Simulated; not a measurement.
# The vacancy V_N in GaN (P6_3mc) at charge +1

Aim: the structure, spin and electronic states of V_N in GaN (P6_3mc) with charge +1. The model is a cell of 128 host atoms with 1 N taken out.

Program: an electronic-structure code. Level of theory: plane-wave PAW DFT, r2SCAN; relaxation and single points of a defect supercell at fixed charge in a uniform background. Results are calculated unless marked as measured.

## Step 1: Set-up

The cell holds 127 atoms: 64 Ga and 63 N. Its edges and angles: a = 15.136 Å, b = 15.136 Å, c = 12.166 Å, α = 125.7°, β = 125.7°, γ = 93.5°. It derives from GaN (space group P6_3mc). Nearest the centre at fractional (0.552, 0.386, 0.500): Ga116 at 1.95 Å, Ga8 at 1.95 Å, Ga86 at 1.95 Å, Ga20 at 1.95 Å, N126 at 3.18 Å, N78 at 3.18 Å, N95 at 3.18 Å, N93 at 3.18 Å. The cell carries charge +1.

The host's dielectric constants go in as inputs: (5.83, 5.83, 6.02) for the electrons alone, (10.10, 10.10, 11.19) with the ions, computed on the host (DFPT, PBEsol, on the r2SCAN cell), and a cell off the functional's own equilibrium shifts the ionic part.

The cell's shortest repeat is 12.2 Å.

## Step 2: Geometry, r2SCAN

Each atom starts 0.05 Å or so off its site in a random direction: a symmetric start keeps its symmetry, and would miss off-centre moves and Jahn–Teller distortions. Forces are taken at the zone centre alone. The cell holds 1 electron fewer than the neutral one, with a uniform background that keeps it neutral on the whole.

File qp1.relax/input.yaml:

```yaml
crystal:
  lattice:
    - [-4.77490891, 2.75679494, 5.18383173]
    - [4.77490891, -2.75679494, 5.18383173]
    - [1.5916363, 2.75679494, -5.18383173]
  atoms:
    - { symbol: Ga, position: [0.41621978, 0.08288645, 0.0] }
    - { symbol: Ga, position: [0.41621978, 0.58288645, 0.5] }
    - { symbol: Ga, position: [0.91621978, 0.08288645, 0.5] }
    - { symbol: Ga, position: [0.91621978, 0.58288645, 0.0] }
    - { symbol: Ga, position: [0.33288645, 0.16621978, 0.5] }
    - { symbol: Ga, position: [0.33288645, 0.66621978, 0.0] }
    - { symbol: Ga, position: [0.83288645, 0.16621978, 0.0] }
    - { symbol: Ga, position: [0.83288645, 0.66621978, 0.5] }
    - { symbol: "N", position: [0.10461355, 0.27128022, 0.5] }
    - { symbol: "N", position: [0.10461355, 0.77128022, 0.0] }
    - { symbol: "N", position: [0.60461355, 0.27128022, 0.0] }
    - { symbol: "N", position: [0.60461355, 0.77128022, 0.5] }
    - { symbol: "N", position: [0.02128022, 0.35461355, 0.0] }
    - { symbol: "N", position: [0.02128022, 0.85461355, 0.5] }
    - { symbol: "N", position: [0.52128022, 0.35461355, 0.5] }
    - { symbol: "N", position: [0.52128022, 0.85461355, 0.0] }
  supercell: [2, 2, 2]
  defects: [{ vacancy: 89 }]
total_charge: 1
basis:
  ecutwfc: 500
  xc_grid: 2
hamiltonian:
  xc: r2scan
  pseudopotentials: { kind: paw, paw: { folder: soft_1 } }
kpoints:
  mp_grid: { grid: [1, 1, 1] }
scf:
  occupations: { method: fixed }
  max_iter: 80
output:
  forces: true
  charged_corrections: { epsilon: [5.83, 5.83, 6.02], static_epsilon: [10.1, 10.1, 11.19] }
relax:
  f_tol: 0.02
  max_steps: 80
  random_displacement: { amplitude: 0.05, seed: 7930 }
checkpoint:
  write: "../qp1.relax.run"
  compress: false
  write_wavefunctions: true
  write_every: 100000
```

Command:

```bash
> dft run input.yaml --threads 32 --pin off --max-ram 56524MiB --backend cuda --events-out ev --progress --plain --runs-dir out --max-vram 78GiB
```

Output:

```text
Engine: dft, aarch64-unknown-linux-gnu
[...]
Pseudopotential: Ga, paw, valence charge 13, recommended cutoff 500 eV (meta_gga), soft_1/Ga.paw
Pseudopotential: N, paw, valence charge 5, recommended cutoff 500 eV (meta_gga), soft_1/N.paw
Functional definition: r2SCAN
[...]
Crystal: 127 atoms, lattice volume = 1455.724 Å³
Basis set: ecut = 500 eV, 36923 PW (Γ), exchange–correlation on 240×240×180 points (8 copies of the dense FFT grid, shifted against one another)
Bands: 700, of which v1, the nominal top of the filled ones, is band 573 counted from 1 (572 counted from 0)
[...]
k-points: 1
[...]
Functional: x = r2scan, c = r2scan; τ floored in thin density (d = 2e-4 eV/Å³)
[...]
SCF iter   2: F=—  HF=-266904.985370 eV  |F-HF|=—  |Δ(HF+E_count)|=    3.50e1  Δρ=5.26e-2  dr2=2.26e1  dr2_τ=2.36e0  ethr=3.10e-3  ⟨swp⟩=3.0  Hψ=1343  notcnv=0  defer=124
[...]
SCF 1 converged in 9 iterations: F = -266906.989661 eV  dr2 = 4.52e-6
[...]
relax step   1: F+E_penalty+E_count = -266906.98966112 eV  Δ(F+E_penalty+E_count) = +0.000e0 eV  max|allowed force component| = 1.717e0 eV/Å  Δτ_max = 0.0000 Å  (9 SCF iters, dr2 threshold 1.00e-5 eV, [...]
[...]
SCF iter   2: F=—  HF=-266909.297951 eV  |F-HF|=—  |Δ(HF+E_count)|=   4.31e-1  Δρ=5.44e-3  dr2=1.67e-1  dr2_τ=2.55e-3  ethr=5.60e-5  ⟨swp⟩=3.0  Hψ=1154  notcnv=0  defer=125
[...]
SCF iter   6: F=-266909.294177 eV  HF=-266909.294263 eV  |F-HF|=8.55e-5  |Δ(HF+E_count)|=   5.49e-5  Δρ=7.36e-5  dr2=7.96e-5  dr2_τ=4.72e-6  ethr=8.73e-9  ⟨swp⟩=2.0  Hψ=2262  notcnv=0
[...]
relax step   6: F+E_penalty+E_count = -266910.07500799 eV  Δ(F+E_penalty+E_count) = -3.352e-4 eV  max|allowed force component| = 1.814e-2 eV/Å  Δτ_max = 0.0028 Å  (6 SCF iters, accepted)
[...]
SCF 7 converged in 2 iterations: F = -266910.075008 eV  dr2 = 1.22e-8
[...]
SCF converged after 2 iterations
[...]
```

Elapsed: 10 s, on 1 × NVIDIA GB200 with 32 threads of Arm Neoverse V2, shared host; peak memory 2.3 GiB; 35 s of CPU time.

Step by step:

```
step  energy less that of the first step (eV)  largest force component (eV/Å)
   1                                   0.0000                          1.7173
   2                                  -2.3045                          0.8664
   3                                  -3.0825                          0.0882
   4                                  -3.0850                          0.0397
   5                                  -3.0845                          0.0179
   6                                  -3.0853                          0.0181
```

Relaxation step 5 was tried and not accepted.

The atoms that moved most (Å, from the sites as typed, ahead of the random displacement, the mean shift of all atoms taken out):

```
atom      dx      dy      dz  length
Ga20   0.002  -0.001  -0.051   0.051
 N12  -0.009   0.019  -0.003   0.021
N120  -0.020  -0.002  -0.003   0.021
 N95   0.013  -0.008  -0.013   0.020
 N92   0.007  -0.004   0.018   0.020
 N11   0.002   0.019  -0.002   0.019
N106  -0.015  -0.011  -0.002   0.019
Ga86  -0.014   0.008   0.006   0.017
```

The largest force component ends at 0.0181 eV/Å, within the tolerance of 0.02 eV/Å. The energy fell by 3.09 eV, counted from the randomly displaced start.

The atoms nearest to the centre after the run:

```
 atom  distance (Å)
Ga116         1.954
  Ga8         1.958
 Ga86         1.961
 Ga20         2.005
  N95         3.156
  N92         3.158
 N126         3.160
  N93         3.162
 N120         3.163
  N78         3.163
 N106         3.163
  N15         3.165
  N12         3.166
  N91         3.166
  N73         3.169
  N11         3.169
```

## Step 3: Levels and charges at this geometry

The energy is taken again at one point at (¼, ¼, ¼), on the same structure. This run also reports how far each state near the gap is spread.

The sampling is now one point at (¼, ¼, ¼).

File qp1.point/input.yaml:

```yaml
crystal:
  checkpoint: "../qp1.relax.run"
  host: checkpoint
total_charge: 1
basis:
  ecutwfc: 500
  xc_grid: 2
hamiltonian:
  xc: r2scan
  pseudopotentials: { kind: paw, paw: { folder: soft_1 } }
kpoints:
  mp_grid: { grid: [1, 1, 1], shift: [0.25, 0.25, 0.25] }
scf:
  occupations: { method: fermi_dirac, width: 0.01 }
  max_iter: 80
output:
  forces: true
  eigenvalues: true
  charged_corrections:
    epsilon: [5.83, 5.83, 6.02]
    static_epsilon: [10.1, 10.1, 11.19]
    defect_position: [0.552307, 0.38564, 0.5]
  eigenstates: { localisation: true }
  populations: true
  band_densities: [{ bands: [v1, v1] }, { bands: [c1, c1] }]
  write_density: true
  write_potential: true
  volumetric_format: npy
checkpoint:
  read: "../qp1.relax.run"
  write: "../qp1.point.run"
  compress: false
  write_wavefunctions: false
  write_every: 100000
```

Output:

```text
crystal.checkpoint: the structure is that of <dir>, a `relax` run, at its step 6: its result, under r2scan at a charge of 1 e; 127 atoms read, 0 with a starting moment; crystal.structure_sha256 for th [...]
[...]
Crystal: 127 atoms, lattice volume = 1455.724 Å³
Basis set: ecut = 500 eV, 36923 PW (Γ), exchange–correlation on 240×240×180 points (8 copies of the dense FFT grid, shifted against one another)
Bands: 700, of which v1, the nominal top of the filled ones, is band 573 counted from 1 (572 counted from 0)
[...]
SCF iter   2: F=—  HF=-266912.389441 eV  |F-HF|=—  |Δ(HF+E_count)|=   1.08e-2  Δρ=1.04e-3  dr2=7.75e-3  dr2_τ=1.41e-3  ethr=6.33e-6  ⟨swp⟩=2.0  Hψ=1016  notcnv=0
[...]
SCF iter   7: F=—  HF=-266912.390876 eV  |F-HF|=—  |Δ(HF+E_count)|=   2.83e-7  Δρ=4.52e-6  dr2=2.45e-7  dr2_τ=2.37e-8  ethr=2.45e-10  ⟨swp⟩=2.0  Hψ=1272  notcnv=0
SCF iter   8: F=-266912.390876 eV  HF=-266912.390876 eV  |F-HF|=2.33e-8  |Δ(HF+E_count)|=   2.18e-7  Δρ=1.62e-6  dr2=4.00e-8  dr2_τ=4.18e-9  ethr=8.73e-12  ⟨swp⟩=9.0  Hψ=4670  notcnv=0
SCF 1 converged in 8 iterations: F = -266912.390876 eV  dr2 = 4.00e-8
[...]
SCF converged after 8 iterations
[...]
--- Löwdin populations: 127 sites ---
[...]
spilling = 0.001707 (of n_electrons = 1146.000000)
--- Band densities, each state counted as filled ---
[...]
```

It took 5.2 s on 1 × NVIDIA GB200 with 32 threads; peak memory 2.2 GiB.

Reading the cycles: dr2 is the Hartree energy of the density residual (eV), the measure of convergence; HF is the Harris–Foulkes estimate of the energy, which meets the free energy F at convergence.

Under r2SCAN at one point at (¼, ¼, ¼) the largest force component on this structure is 0.05 eV/Å.

States next to the filling edge at the first k-point, on the run's own zero (eigenstates.tsv). The participation number counts the atoms that a state is spread over, of 127; bands count from 0.

| spin | band | energy (eV) | occupation | participation | largest share on | share |
| --- | --- | --- | --- | --- | --- | --- |
| both | 567 | 8.885 | 2.00 | 57.3 | N10 | 0.03 |
| both | 568 | 9.034 | 2.00 | 66.6 | N58 | 0.04 |
| both | 569 | 9.097 | 2.00 | 72.9 | N47 | 0.02 |
| both | 570 | 9.126 | 2.00 | 52.0 | N122 | 0.04 |
| both | 571 | 9.239 | 2.00 | 54.6 | N121 | 0.03 |
| both | 572 | 9.312 | 2.00 | 20.1 | Ga8 | 0.10 |
| both | 573 | 12.381 | 0.00 | 15.6 | Ga86 | 0.20 |
| both | 574 | 12.544 | 0.00 | 11.5 | Ga20 | 0.25 |
| both | 575 | 12.693 | 0.00 | 10.3 | Ga116 | 0.20 |
| both | 576 | 13.274 | 0.00 | 89.2 | Ga20 | 0.04 |
| both | 577 | 13.306 | 0.00 | 81.2 | Ga86 | 0.05 |

Under r2SCAN at one point at (¼, ¼, ¼), the highest filled state is spread over 20 of 127 atoms, and the lowest empty one, 3.07 eV above it, is spread over 16 of 127 atoms.

From the caveats of place-levels on the r2SCAN run of this state at one point at (¼, ¼, ¼), each cut to its opening words:

- charge +1: how wide its charge is, is not read beside other atoms or cores, and a band state would take no correction

## Step 4: Outcome

```
charge                                                                 : +1
total moment                                                           : none, the run has no spin polarisation
energy gained in the first finished relaxation of this state as set up : 3.09 eV, from the randomly displaced start
largest displacement from the ideal sites                              : 0.05 Å
atoms nearest to the centre                                            : Ga 1.95, Ga 1.96, Ga 1.96, Ga 2.01, N 3.16, N 3.16, N 3.16, N 3.16, N 3.16, N 3.16, N 3.16, N 3.17, N 3.17, N 3.17 Å
highest filled state at the first k-point                              : spread over 20 of 127 atoms
lowest empty state at the first k-point                                : 3.07 eV above it, spread over 16 of 127 atoms
```

What this shows: At charge +1 the cell relaxes by 3.09 eV from its start (a figure that depends in part on that start) in its first finished relaxation; after the last one (r2SCAN) atoms stand up to 0.05 Å from the ideal sites; at the first k-point the highest filled state is spread over 20 of 127 atoms and the lowest empty one lies 3.07 eV above it. place-levels (r2SCAN) holds charge +1 at 0 μB, and puts (+2/+1) at 0.00 eV (with band filling) and (+1/0) at 2.35 eV (with band filling) above the valence top, with a gap of 2.35 eV. The energy fell by 3.085 eV from the randomly displaced start; against the sites as typed, Ga20 ends farthest off, by 0.05 Å, once the mean shift is taken out. Against a neutral run at the same places, place-levels reads the difference in charge as wide (1.37 Å where it is widest against the cell, wide from 1.10 Å); the carrier so read can be that of either run. What this leaves open: one k-point off the zone centre stands for the whole zone; r2SCAN makes the gap too small and tends to spread out bound carriers.

[Logs are printed without paths, hosts, clocks, repeated set-up lines and the standing remarks that a program may print on its own settings, such as how far it seeks lower states.]

[Hosts, paths, dates, database ids (printed as entryN), source tags and the programs' standing remarks are cut or masked in the printed files.]

[A defect's name tells the site on which it was built; relaxed atoms can leave that site.]

[For some hosts the program warned that the k-mesh of the response run may be too coarse for force constants and the static dielectric constant; such warnings are not shown here.]
